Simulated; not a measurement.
**SiO2 (P3_121): O_i (8-fold void), q = −2**

How does the lattice of SiO2 (P3_121) respond to O_i (8-fold void) at charge −2, and which states lie at the filling edge? The model is a cell of 72 host atoms with 1 O put in.

Main program and level: unnamed code; plane-wave PAW DFT, r2SCAN; relaxation and single points of a defect supercell at fixed charge in a uniform background.

### 1. Starting point

The cell holds 73 atoms: 24 Si and 49 O. Its edges and angles: a = 9.842 Å, b = 9.842 Å, c = 10.833 Å, α = 90.0°, β = 90.0°, γ = 120.0°. It derives from SiO2 (space group P3_121). Nearest the centre at fractional (1.000, 0.173, 0.083): O73 at 0.00 Å, O54 at 2.26 Å, O6 at 2.26 Å, O59 at 2.27 Å, O7 at 2.27 Å, O13 at 2.39 Å, O44 at 2.39 Å, Si1 at 2.47 Å. The cell carries charge −2.

Known beforehand: the electronic dielectric constant, (2.49, 2.49, 2.52), and the static one, (4.64, 4.64, 4.86), computed on the host (DFPT, PBEsol, on the r2SCAN cell), and a cell off the functional's own equilibrium shifts the ionic part.

The cell's shortest repeat is 9.8 Å.

### 2. Relaxing the atoms, r2SCAN

Random displacements of about 0.05 Å break the site symmetry at the start, so that the relaxation can reach a distorted minimum if there is one. Forces are taken at one point at (¼, ¼, ¼). The cell holds 2 electrons more than the neutral one, with a uniform background that keeps it neutral on the whole.

The input, qm2.relax/input.yaml:

```yaml
crystal:
  lattice:
    - [9.84220413, 0.0, 0.0]
    - [-4.92110207, 8.52359881, 0.0]
    - [0.0, 0.0, 10.83306953]
  atoms:
    - { symbol: Si, position: [0.26551436, 0.26551436, 0.0] }
    - { symbol: Si, position: [0.0, 0.23448564, 0.33333333] }
    - { symbol: Si, position: [0.23448564, 0.0, 0.16666667] }
    - { symbol: O, position: [0.13451903, 0.2066065, 0.39229212] }
    - { symbol: O, position: [0.2933935, 0.42791253, 0.05895878] }
    - { symbol: O, position: [0.07208747, 0.36548097, 0.22562545] }
    - { symbol: O, position: [0.2066065, 0.13451903, 0.10770788] }
    - { symbol: O, position: [0.36548097, 0.07208747, 0.27437455] }
    - { symbol: O, position: [0.42791253, 0.2933935, 0.44104122] }
    - { symbol: Si, position: [0.26551436, 0.26551436, 0.5] }
    - { symbol: Si, position: [0.0, 0.23448564, 0.83333333] }
    - { symbol: Si, position: [0.23448564, 0.0, 0.66666667] }
    - { symbol: O, position: [0.13451903, 0.2066065, 0.89229212] }
    - { symbol: O, position: [0.2933935, 0.42791253, 0.55895878] }
    - { symbol: O, position: [0.07208747, 0.36548097, 0.72562545] }
    - { symbol: O, position: [0.2066065, 0.13451903, 0.60770788] }
    - { symbol: O, position: [0.36548097, 0.07208747, 0.77437455] }
    - { symbol: O, position: [0.42791253, 0.2933935, 0.94104122] }
    - { symbol: Si, position: [0.26551436, 0.76551436, 0.0] }
    - { symbol: Si, position: [0.0, 0.73448564, 0.33333333] }
    - { symbol: Si, position: [0.23448564, 0.5, 0.16666667] }
    - { symbol: O, position: [0.13451903, 0.7066065, 0.39229212] }
    - { symbol: O, position: [0.2933935, 0.92791253, 0.05895878] }
    - { symbol: O, position: [0.07208747, 0.86548097, 0.22562545] }
    - { symbol: O, position: [0.2066065, 0.63451903, 0.10770788] }
    - { symbol: O, position: [0.36548097, 0.57208747, 0.27437455] }
    - { symbol: O, position: [0.42791253, 0.7933935, 0.44104122] }
    - { symbol: Si, position: [0.26551436, 0.76551436, 0.5] }
    - { symbol: Si, position: [0.0, 0.73448564, 0.83333333] }
    - { symbol: Si, position: [0.23448564, 0.5, 0.66666667] }
    - { symbol: O, position: [0.13451903, 0.7066065, 0.89229212] }
    - { symbol: O, position: [0.2933935, 0.92791253, 0.55895878] }
    - { symbol: O, position: [0.07208747, 0.86548097, 0.72562545] }
    - { symbol: O, position: [0.2066065, 0.63451903, 0.60770788] }
    - { symbol: O, position: [0.36548097, 0.57208747, 0.77437455] }
    - { symbol: O, position: [0.42791253, 0.7933935, 0.94104122] }
    - { symbol: Si, position: [0.76551436, 0.26551436, 0.0] }
    - { symbol: Si, position: [0.5, 0.23448564, 0.33333333] }
    - { symbol: Si, position: [0.73448564, 0.0, 0.16666667] }
    - { symbol: O, position: [0.63451903, 0.2066065, 0.39229212] }
    - { symbol: O, position: [0.7933935, 0.42791253, 0.05895878] }
    - { symbol: O, position: [0.57208747, 0.36548097, 0.22562545] }
    - { symbol: O, position: [0.7066065, 0.13451903, 0.10770788] }
    - { symbol: O, position: [0.86548097, 0.07208747, 0.27437455] }
    - { symbol: O, position: [0.92791253, 0.2933935, 0.44104122] }
    - { symbol: Si, position: [0.76551436, 0.26551436, 0.5] }
    - { symbol: Si, position: [0.5, 0.23448564, 0.83333333] }
    - { symbol: Si, position: [0.73448564, 0.0, 0.66666667] }
    - { symbol: O, position: [0.63451903, 0.2066065, 0.89229212] }
    - { symbol: O, position: [0.7933935, 0.42791253, 0.55895878] }
    - { symbol: O, position: [0.57208747, 0.36548097, 0.72562545] }
    - { symbol: O, position: [0.7066065, 0.13451903, 0.60770788] }
    - { symbol: O, position: [0.86548097, 0.07208747, 0.77437455] }
    - { symbol: O, position: [0.92791253, 0.2933935, 0.94104122] }
    - { symbol: Si, position: [0.76551436, 0.76551436, 0.0] }
    - { symbol: Si, position: [0.5, 0.73448564, 0.33333333] }
    - { symbol: Si, position: [0.73448564, 0.5, 0.16666667] }
    - { symbol: O, position: [0.63451903, 0.7066065, 0.39229212] }
    - { symbol: O, position: [0.7933935, 0.92791253, 0.05895878] }
    - { symbol: O, position: [0.57208747, 0.86548097, 0.22562545] }
    - { symbol: O, position: [0.7066065, 0.63451903, 0.10770788] }
    - { symbol: O, position: [0.86548097, 0.57208747, 0.27437455] }
    - { symbol: O, position: [0.92791253, 0.7933935, 0.44104122] }
    - { symbol: Si, position: [0.76551436, 0.76551436, 0.5] }
    - { symbol: Si, position: [0.5, 0.73448564, 0.83333333] }
    - { symbol: Si, position: [0.73448564, 0.5, 0.66666667] }
    - { symbol: O, position: [0.63451903, 0.7066065, 0.89229212] }
    - { symbol: O, position: [0.7933935, 0.92791253, 0.55895878] }
    - { symbol: O, position: [0.57208747, 0.86548097, 0.72562545] }
    - { symbol: O, position: [0.7066065, 0.63451903, 0.60770788] }
    - { symbol: O, position: [0.86548097, 0.57208747, 0.77437455] }
    - { symbol: O, position: [0.92791253, 0.7933935, 0.94104122] }
    - { symbol: O, position: [1.0, 0.173454, 0.083333] }
  host:
    repeats: [2, 2, 2]
    atoms:
      - { symbol: Si, position: [0.53102872, 0.53102872, 0.0] }
      - { symbol: Si, position: [0.0, 0.46897128, 0.66666667] }
      # ... 7 more atoms of the perfect host
total_charge: -2
basis:
  ecutwfc: 500
  xc_grid: 2
hamiltonian:
  xc: r2scan
  pseudopotentials: { kind: paw, paw: { folder: soft_1 } }
kpoints:
  mp_grid: { grid: [1, 1, 1], shift: [0.25, 0.25, 0.25] }
scf:
  occupations: { method: fixed }
  max_iter: 60
output:
  forces: true
  charged_corrections:
    epsilon: [2.49, 2.49, 2.52]
    static_epsilon: [4.64, 4.64, 4.86]
    defect_position: [1.0, 0.173454, 0.083333]
relax:
  f_tol: 0.02
  max_steps: 80
  random_displacement: { amplitude: 0.05, seed: 1933 }
checkpoint:
  write: "../qm2.relax.run"
  compress: false
  write_wavefunctions: true
  write_every: 100000
```

Run with:

```bash
$ dft run input.yaml --threads 8 --pin off --max-ram 22609MiB --backend cpu --events-out ev --progress --plain --runs-dir out
```

Numbers of over 12 decimals in the logs are rounded to 6 here.

Output:

```text
[... repeated set-up lines and file paths are left out, and long positions are rounded to six places ...]
Engine: dft, aarch64-unknown-linux-gnu
Pseudopotentials: kind: paw
Pseudopotential: Si, paw, valence charge 4, recommended cutoff 500 eV (meta_gga), soft_1/Si.paw
Pseudopotential: O, paw, valence charge 6, recommended cutoff 500 eV (meta_gga), soft_1/O.paw
Functional definition: r2SCAN
  parameter k0 = 0.174
  parameter k1 = 0.065
  parameter a1 = 4.9479
  exchange = r2scan_x(k0 = k0, k1 = k1, a1 = a1)
  correlation = r2scan_c
Crystal: 73 atoms, lattice volume = 908.797 Å³
Basis set: ecut = 500 eV, 23025 PW (Γ), exchange–correlation on 144×144×160 points (8 copies of the dense FFT grid, shifted against one another)
Bands: 269, of which v1, the nominal top of the filled ones, is band 196 counted from 1 (195 counted from 0)
Symmetry: 1 space group operations
k-points: 1
Non-local potential: Si, projectors of the file, l = 0: 2, l = 1: 2, l = 2: 1
Non-local potential: O, projectors of the file, l = 0: 2, l = 1: 2, l = 2: 1
PAW form: soft (Blöchl's): semilocal exchange-correlation on the pseudo side does not see the compensation charge
PAW frozen core: Si, regenerated for the run's functional (the file was generated under x = pbe(κ = 0.804, μ = 0.219515), c = pbe(β = 0.066725))
PAW frozen core: O, regenerated for the run's functional (the file was generated under x = pbe(κ = 0.804, μ = 0.219515), c = pbe(β = 0.066725))
PAW one-centre angular grid: Si, 302 points (default); XC on 160 Gauss nodes
PAW one-centre angular grid: O, 302 points (default); XC on 160 Gauss nodes
Initial density: superposition of atomic densities (chi_scale 0.1, normalization cell, long waves kept (reshape's long-wave potential 0.19 eV rms))
Initial wavefunctions: pseudopotential atomic-orbital guess
Functional: x = r2scan, c = r2scan; τ floored in thin density (d = 2e-4 eV/Å³)
SCF iter   1: F=—  HF=-43291.289393 eV  |F-HF|=—  |Δ(HF+E_count)|=         —  Δρ=1.24e-1  dr2=1.37e2  dr2_τ=1.59e1  ethr=3.10e-3  ⟨swp⟩=5.0  Hψ=875  notcnv=0  defer=69
preconditioner: auto → Resta (q_TF=auto, 2.372 Å⁻¹)  ε∞=3.0  [insulator: Δε(μ)=3.527 eV  Ē_g=15.080 eV  n_scr=212 (ndim 8)  ℏωp=21.2 eV  f_vac=0.005  ε∞_Penn≈3.0]
SCF iter   2: F=—  HF=-43263.691387 eV  |F-HF|=—  |Δ(HF+E_count)|=    2.76e1  Δρ=6.95e-2  dr2=5.25e1  dr2_τ=5.14e0  ethr=3.10e-3  ⟨swp⟩=4.0  Hψ=631  notcnv=0  defer=71
SCF iter   3: F=—  HF=-43273.847682 eV  |F-HF|=—  |Δ(HF+E_count)|=    1.02e1  Δρ=5.78e-2  dr2=3.41e1  dr2_τ=3.15e0  ethr=3.10e-3  ⟨swp⟩=3.0  Hψ=627  notcnv=0  defer=70
SCF iter   4: F=—  HF=-43268.284386 eV  |F-HF|=—  |Δ(HF+E_count)|=    5.56e0  Δρ=3.24e-2  dr2=1.36e1  dr2_τ=4.40e-1  ethr=3.10e-3  ⟨swp⟩=3.0  Hψ=432  notcnv=0  defer=69
SCF iter   5: F=—  HF=-43268.271143 eV  |F-HF|=—  |Δ(HF+E_count)|=   1.32e-2  Δρ=7.00e-2  dr2=9.51e1  dr2_τ=2.65e0  ethr=3.10e-3  ⟨swp⟩=4.0  Hψ=431  notcnv=0  defer=70  recentre
SCF iter   6: F=—  HF=-43266.712890 eV  |F-HF|=—  |Δ(HF+E_count)|=    1.56e0  Δρ=1.49e-2  dr2=4.92e0  dr2_τ=1.21e-1  ethr=3.10e-3  ⟨swp⟩=2.0  Hψ=428  notcnv=0  defer=70
SCF iter   7: F=—  HF=-43266.497333 eV  |F-HF|=—  |Δ(HF+E_count)|=   2.16e-1  Δρ=1.39e-2  dr2=4.08e0  dr2_τ=1.08e-1  ethr=1.26e-3  ⟨swp⟩=1.0  Hψ=277  notcnv=0  defer=69
SCF iter   8: F=—  HF=-43266.001883 eV  |F-HF|=—  |Δ(HF+E_count)|=   4.95e-1  Δρ=9.02e-3  dr2=1.76e0  dr2_τ=4.46e-2  ethr=1.04e-3  ⟨swp⟩=3.0  Hψ=206  notcnv=0  defer=71
SCF iter   9: F=—  HF=-43265.812755 eV  |F-HF|=—  |Δ(HF+E_count)|=   1.89e-1  Δρ=3.63e-3  dr2=2.77e-1  dr2_τ=6.83e-3  ethr=4.49e-4  ⟨swp⟩=2.0  Hψ=282  notcnv=0  defer=71
SCF iter  10: F=—  HF=-43266.234640 eV  |F-HF|=—  |Δ(HF+E_count)|=   4.22e-1  Δρ=3.83e-2  dr2=2.16e1  dr2_τ=5.64e-1  ethr=7.05e-5  ⟨swp⟩=4.0  Hψ=356  notcnv=0  defer=71  recentre
SCF iter  11: F=—  HF=-43265.996268 eV  |F-HF|=—  |Δ(HF+E_count)|=   2.38e-1  Δρ=3.28e-2  dr2=1.69e1  dr2_τ=4.50e-1  ethr=7.05e-5  ⟨swp⟩=2.0  Hψ=426  notcnv=0  defer=71
SCF iter  12: F=—  HF=-43265.799078 eV  |F-HF|=—  |Δ(HF+E_count)|=   1.97e-1  Δρ=2.38e-3  dr2=3.32e-2  dr2_τ=1.86e-3  ethr=7.05e-5  ⟨swp⟩=3.0  Hψ=353  notcnv=0  defer=71
SCF iter  13: F=—  HF=-43265.831377 eV  |F-HF|=—  |Δ(HF+E_count)|=   3.23e-2  Δρ=5.16e-3  dr2=5.09e-1  dr2_τ=1.40e-2  ethr=8.47e-6  ⟨swp⟩=3.0  Hψ=428  notcnv=0  defer=71  recentre
SCF iter  14: F=—  HF=-43265.831812 eV  |F-HF|=—  |Δ(HF+E_count)|=   4.35e-4  Δρ=5.28e-3  dr2=5.05e-1  dr2_τ=1.35e-2  ethr=8.47e-6  ⟨swp⟩=2.0  Hψ=201  notcnv=0  defer=71
SCF iter  15: F=—  HF=-43265.801816 eV  |F-HF|=—  |Δ(HF+E_count)|=   3.00e-2  Δρ=3.73e-3  dr2=1.27e-1  dr2_τ=3.79e-3  ethr=8.47e-6  ⟨swp⟩=4.0  Hψ=357  notcnv=0  defer=71
SCF iter  16: F=—  HF=-43265.801058 eV  |F-HF|=—  |Δ(HF+E_count)|=   7.58e-4  Δρ=2.61e-3  dr2=7.94e-2  dr2_τ=2.70e-3  ethr=8.47e-6  ⟨swp⟩=2.0  Hψ=427  notcnv=0  defer=71
SCF iter  17: F=—  HF=-43265.800269 eV  |F-HF|=—  |Δ(HF+E_count)|=   7.89e-4  Δρ=2.48e-3  dr2=6.82e-2  dr2_τ=7.30e-4  ethr=8.47e-6  ⟨swp⟩=1.0  Hψ=200  notcnv=0  defer=69
SCF iter  18: F=—  HF=-43265.799511 eV  |F-HF|=—  |Δ(HF+E_count)|=   7.58e-4  Δρ=2.29e-3  dr2=6.13e-2  dr2_τ=1.07e-3  ethr=8.47e-6  ⟨swp⟩=1.0  Hψ=200  notcnv=0  defer=69
SCF iter  19: F=—  HF=-43265.799007 eV  |F-HF|=—  |Δ(HF+E_count)|=   5.04e-4  Δρ=2.16e-3  dr2=5.51e-2  dr2_τ=1.17e-3  ethr=8.47e-6  ⟨swp⟩=1.0  Hψ=200  notcnv=0  defer=69
SCF iter  20: F=—  HF=-43265.798467 eV  |F-HF|=—  |Δ(HF+E_count)|=   5.40e-4  Δρ=2.02e-3  dr2=5.49e-2  dr2_τ=1.51e-3  ethr=8.47e-6  ⟨swp⟩=1.0  Hψ=200  notcnv=0  defer=69
SCF iter  21: F=—  HF=-43265.797396 eV  |F-HF|=—  |Δ(HF+E_count)|=   1.07e-3  Δρ=1.69e-3  dr2=4.00e-2  dr2_τ=1.01e-3  ethr=8.47e-6  ⟨swp⟩=1.0  Hψ=200  notcnv=0  defer=69
SCF iter  22: F=—  HF=-43265.795075 eV  |F-HF|=—  |Δ(HF+E_count)|=   2.32e-3  Δρ=3.56e-4  dr2=4.48e-4  dr2_τ=2.60e-5  ethr=8.47e-6  ⟨swp⟩=3.0  Hψ=351  notcnv=0  defer=71
SCF iter  23: F=—  HF=-43265.795762 eV  |F-HF|=—  |Δ(HF+E_count)|=   6.87e-4  Δρ=2.98e-4  dr2=1.48e-3  dr2_τ=4.72e-5  ethr=1.14e-7  ⟨swp⟩=3.0  Hψ=355  notcnv=0  defer=70
SCF iter  24: F=—  HF=-43265.795735 eV  |F-HF|=—  |Δ(HF+E_count)|=   2.72e-5  Δρ=1.70e-4  dr2=4.92e-4  dr2_τ=1.61e-5  ethr=1.14e-7  ⟨swp⟩=2.0  Hψ=348  notcnv=0  defer=70
SCF iter  25: F=-43265.795716 eV  HF=-43265.795718 eV  |F-HF|=1.90e-6  |Δ(HF+E_count)|=   1.63e-5  Δρ=2.14e-5  dr2=6.90e-6  dr2_τ=7.47e-7  ethr=2.55e-9  ⟨swp⟩=3.0  Hψ=820  notcnv=0
SCF 1 converged in 25 iterations: F = -43265.795716 eV  dr2 = 6.90e-6
  greatest PAW one-centre occupation: 0.882 electrons in one spin orbital (limit 2), on the O atom at site 72 (counted from 0), in its partial waves of l = 0
relax step   1: F+E_penalty+E_count = -43265.79571645 eV  Δ(F+E_penalty+E_count) = +0.000e0 eV  max|allowed force component| = 5.559e0 eV/Å  Δτ_max = 0.0000 Å  (25 SCF iters, dr2 threshold 1.00e-5 eV, accepted)
[... the SCF cycles and remarks between the steps are left out from here to the last step ...]
relax step   2: F+E_penalty+E_count = -43269.12170287 eV  Δ(F+E_penalty+E_count) = -3.326e0 eV  max|allowed force component| = 4.301e0 eV/Å  Δτ_max = 0.1154 Å  (10 SCF iters, dr2 threshold 1.00e-4 eV, accepted)
relax step   3: F+E_penalty+E_count = -43273.16896278 eV  Δ(F+E_penalty+E_count) = -4.047e0 eV  max|allowed force component| = 4.190e0 eV/Å  Δτ_max = 0.1948 Å  (7 SCF iters, dr2 threshold 1.00e-4 eV, accepted)
relax step   4: F+E_penalty+E_count = -43274.54352686 eV  Δ(F+E_penalty+E_count) = -1.375e0 eV  max|allowed force component| = 3.353e0 eV/Å  Δτ_max = 0.2000 Å  (7 SCF iters, dr2 threshold 1.00e-4 eV, accepted)
relax step   5: F+E_penalty+E_count = -43275.35658209 eV  Δ(F+E_penalty+E_count) = -8.131e-1 eV  max|allowed force component| = 1.569e0 eV/Å  Δτ_max = 0.2000 Å  (7 SCF iters, dr2 threshold 1.00e-4 eV, accepted)
relax step   6: F+E_penalty+E_count = -43275.87086294 eV  Δ(F+E_penalty+E_count) = -5.143e-1 eV  max|allowed force component| = 1.063e0 eV/Å  Δτ_max = 0.2000 Å  (6 SCF iters, dr2 threshold 1.00e-4 eV, accepted)
relax step   7: F+E_penalty+E_count = -43276.09042241 eV  Δ(F+E_penalty+E_count) = -2.196e-1 eV  max|allowed force component| = 1.544e-1 eV/Å  Δτ_max = 0.1566 Å  (6 SCF iters, dr2 threshold 1.00e-4 eV, accepted)
relax step   8: F+E_penalty+E_count = -43276.10328934 eV  Δ(F+E_penalty+E_count) = -1.287e-2 eV  max|allowed force component| = 4.417e-2 eV/Å  Δτ_max = 0.0619 Å  (8 SCF iters, dr2 threshold 1.49e-6 eV, accepted)
SCF iter   1: F=—  HF=-43276.097270 eV  |F-HF|=—  |Δ(HF+E_count)|=         —  Δρ=1.45e-3  dr2=1.28e-2  dr2_τ=1.93e-1  ethr=3.41e-5  ⟨swp⟩=5.0  Hψ=537  notcnv=0  defer=71
SCF iter   2: F=—  HF=-43276.106329 eV  |F-HF|=—  |Δ(HF+E_count)|=   9.06e-3  Δρ=8.83e-4  dr2=5.10e-3  dr2_τ=2.22e-4  ethr=3.26e-6  ⟨swp⟩=2.0  Hψ=473  notcnv=0  defer=71
SCF iter   3: F=—  HF=-43276.105522 eV  |F-HF|=—  |Δ(HF+E_count)|=   8.07e-4  Δρ=3.98e-4  dr2=8.96e-4  dr2_τ=1.57e-4  ethr=1.30e-6  ⟨swp⟩=2.0  Hψ=392  notcnv=0  defer=71
SCF iter   4: F=—  HF=-43276.105425 eV  |F-HF|=—  |Δ(HF+E_count)|=   9.71e-5  Δρ=1.54e-4  dr2=1.09e-4  dr2_τ=1.28e-5  ethr=2.29e-7  ⟨swp⟩=2.0  Hψ=333  notcnv=0  defer=69
SCF iter   5: F=—  HF=-43276.105429 eV  |F-HF|=—  |Δ(HF+E_count)|=   3.62e-6  Δρ=5.66e-5  dr2=2.61e-5  dr2_τ=3.40e-6  ethr=2.78e-8  ⟨swp⟩=2.0  Hψ=390  notcnv=0  defer=69
SCF iter   6: F=—  HF=-43276.106183 eV  |F-HF|=—  |Δ(HF+E_count)|=   7.54e-4  Δρ=1.98e-5  dr2=2.95e-6  dr2_τ=9.97e-8  ethr=6.67e-9  ⟨swp⟩=2.0  Hψ=333  notcnv=0  defer=69
SCF iter   7: F=—  HF=-43276.106182 eV  |F-HF|=—  |Δ(HF+E_count)|=   9.72e-7  Δρ=7.79e-6  dr2=4.19e-7  dr2_τ=3.04e-8  ethr=7.52e-10  ⟨swp⟩=2.0  Hψ=358  notcnv=0  defer=69
SCF iter   8: F=-43276.106182 eV  HF=-43276.106182 eV  |F-HF|=3.42e-9  |Δ(HF+E_count)|=   1.00e-7  Δρ=1.43e-6  dr2=1.36e-8  dr2_τ=1.62e-9  ethr=2.55e-11  ⟨swp⟩=5.0  Hψ=859  notcnv=0
SCF 9 converged in 8 iterations: F = -43276.106182 eV  dr2 = 1.36e-8
relax step   9: F+E_penalty+E_count = -43276.10618151 eV  Δ(F+E_penalty+E_count) = -2.892e-3 eV  max|allowed force component| = 1.043e-2 eV/Å  Δτ_max = 0.0239 Å  (8 SCF iters, accepted)
NSCF: frozen V_eff on 1 k-points
the band table was solved once a step of the walk had ended and its energy, with any forces and stress, was formed, with the checks that follow a solve (1478 applications of the Hamiltonian). They found nothing against the state; [...]
iter 1 solved again at ethr=3.53e-12 eV; its pass at ethr=3.10e-3 eV (dr2=1.38e-8 eV) is discarded
SCF iter   1: F=—  HF=-43276.106182 eV  |F-HF|=—  |Δ(HF+E_count)|=         —  Δρ=1.43e-6  dr2=1.36e-8  dr2_τ=1.62e-9  ethr=3.53e-12  ⟨swp⟩=2.0  Hψ=944  notcnv=0
SCF iter   2: F=-43276.106182 eV  HF=-43276.106182 eV  |F-HF|=1.31e-10  |Δ(HF+E_count)|=  6.98e-10  Δρ=6.74e-7  dr2=3.40e-9  dr2_τ=2.27e-10  ethr=3.47e-12  ⟨swp⟩=3.0  Hψ=616  notcnv=0
SCF 10 converged in 2 iterations: F = -43276.106182 eV  dr2 = 3.40e-9
NSCF: frozen V_eff on 1 k-points
the band table was solved once a step of the walk had ended and its energy, with any forces and stress, was formed, with the checks that follow a solve (927 applications of the Hamiltonian). They found nothing against the state; [...]
SCF converged after 2 iterations
Free energy (F): -43276.106182 eV
Harris-Foulkes:  -43276.106182 eV  (|F-HF|=1.31e-10)
Internal energy: -43276.106182 eV  (E = F + TS)
E sigma→0 (E₀):  -43276.106182 eV
Fermi energy:    4.132727 eV
--- Per-component energies (eV) ---
  E_band       = -1898.249712
  E_kinetic    = 9610.507308
  E_local      = -23964.284958  (includes V_loc(G=0)·N_el)
  E_nonlocal   = 3048.818566
  E_hartree    = 8843.057339
  E_xc         = -4814.470529
  E_vxc        = -6355.757154  (∫ρ·V_xc dr)
  E_paw        = -20573.193229  (= ΣΔE_a)
  E_vpaw       = -2320.328852  (= ΣTr[D̂ρ^β])
  E_aug_tail   = 0.013940  (compensation charges beyond the density's cutoff)
  E_vtau       = 396.666842  (kinetic-family band-sum trace: ∫τ·v_τ [+ j·A + Jᵃ·Aᵃ] dr)
  E_ewald      = -15423.155107
  E_core_change = -3.399510  (= ΣΔE_core)
  E_smearing   = -0.000000  (= −TS)
  E_closure    = 0.000000  (closes the sum)
  E_deformation_potential = -23.917974  (in the stress; not in F)
  Σ components = -43276.106182   (vs F -43276.106182, Δ=0.00e0)
--- Forces (eV/Å), atoms counted from 1 ---
  atom   1  Si    -0.00029740     0.01042169    -0.00507053
  atom   2  Si     0.00065799    -0.00190881     0.00181555
  [... 2 atoms left out ...]
  atom   5  O      0.00178971    -0.00960809    -0.00449859
  atom   6  O      0.00128051     0.00608539    -0.00185341
  atom   7  O     -0.00005992    -0.00682063     0.00006062
  [... 5 atoms left out ...]
  atom  13  O     -0.00365925    -0.00415411    -0.00044125
  [... 25 atoms left out ...]
  atom  39  Si    -0.00363144    -0.00010614     0.00288999
  [... 4 atoms left out ...]
  atom  44  O     -0.00277702    -0.00378006    -0.00421017
  [... 9 atoms left out ...]
  atom  54  O     -0.00085385     0.00336590    -0.00240975
  [... 4 atoms left out ...]
  atom  59  O     -0.00074205     0.00007486    -0.00055691
  [... 13 atoms left out ...]
  atom  73  O      0.00013583     0.00409997     0.00165355
  max |Σ_I F_I| component: 2.82e-4 eV/Å
--- Charged-cell corrections in eV (Makov–Payne, q = -2.000 e, ε = [4.640, 4.640, 4.860]) ---
  F (periodic)     = -43276.106182  (uncorrected; the corrections below are reported, never added to it)
  E_corr1          = +1.791898  (monopole, q²α_M/2ε̄L, of the cell on which ε is isotropic)
  F Makov-Payne    = -43274.314284  (F + E_corr1; no measured alignment; for a localised charge, not one spread in a band: unchecked)
  no potential alignment in this run, which stands beside a crystal: run the host's input off dft write-host-input, and read the two finished runs by dft place-levels (neither reads a slab, a wire or a sheet, whose cell leaves a vacuum)
--- Band table (eV) ---
  k-point 0: bands = ["-18.2903", "-18.1639", "-18.1306", "-18.0508", [... 261 left out ...] "15.0504", "15.1064", "15.1349", "15.2054"]
--- Relaxed structure (9 steps of the walk, 9 accepted, 0 SCFs on fresh bases) ---
  F+E_penalty+E_count = -43276.10618151 eV   max|allowed force component| = 1.043e-2 eV/Å
  atoms:
    - { symbol: Si, position: [0.181050, 0.239572, 0.024442] }
    - { symbol: Si, position: [0.012065, 0.256673, 0.349073] }
    [... 2 atoms left out ...]
    - { symbol: O, position: [0.274070, 0.422744, 0.074259] }
    - { symbol: O, position: [0.094352, 0.415379, 0.268943] }
    - { symbol: O, position: [0.199347, 0.121400, 0.122341] }
    [... 5 atoms left out ...]
    - { symbol: O, position: [0.118439, 0.216561, 0.878974] }
    [... 25 atoms left out ...]
    - { symbol: Si, position: [0.818918, 0.058219, 0.141648] }
    [... 4 atoms left out ...]
    - { symbol: O, position: [0.880956, 0.099003, 0.287131] }
    [... 9 atoms left out ...]
    - { symbol: O, position: [0.905261, 0.320067, 0.896602] }
    [... 4 atoms left out ...]
    - { symbol: O, position: [0.801875, 0.921681, 0.044463] }
    [... 13 atoms left out ...]
    - { symbol: O, position: [0.999991, 0.191365, 0.083108] }
```

Run time: 9 min. Hardware: 8 threads of Arm Neoverse V2, shared host; peak memory 2.2 GiB.

(Part 1 of 2 ends here.)

[Logs are printed without paths, hosts, clocks, repeated set-up lines and the standing remarks that a program may print on its own settings, such as how far it seeks lower states.]

[Hosts, paths, dates, database ids (printed as entryN), source tags and the programs' standing remarks are cut or masked in the printed files.]

[A defect's name tells the site on which it was built; relaxed atoms can leave that site.]

[For some hosts the program warned that the k-mesh of the response run may be too coarse for force constants and the static dielectric constant; such warnings are not shown here.]
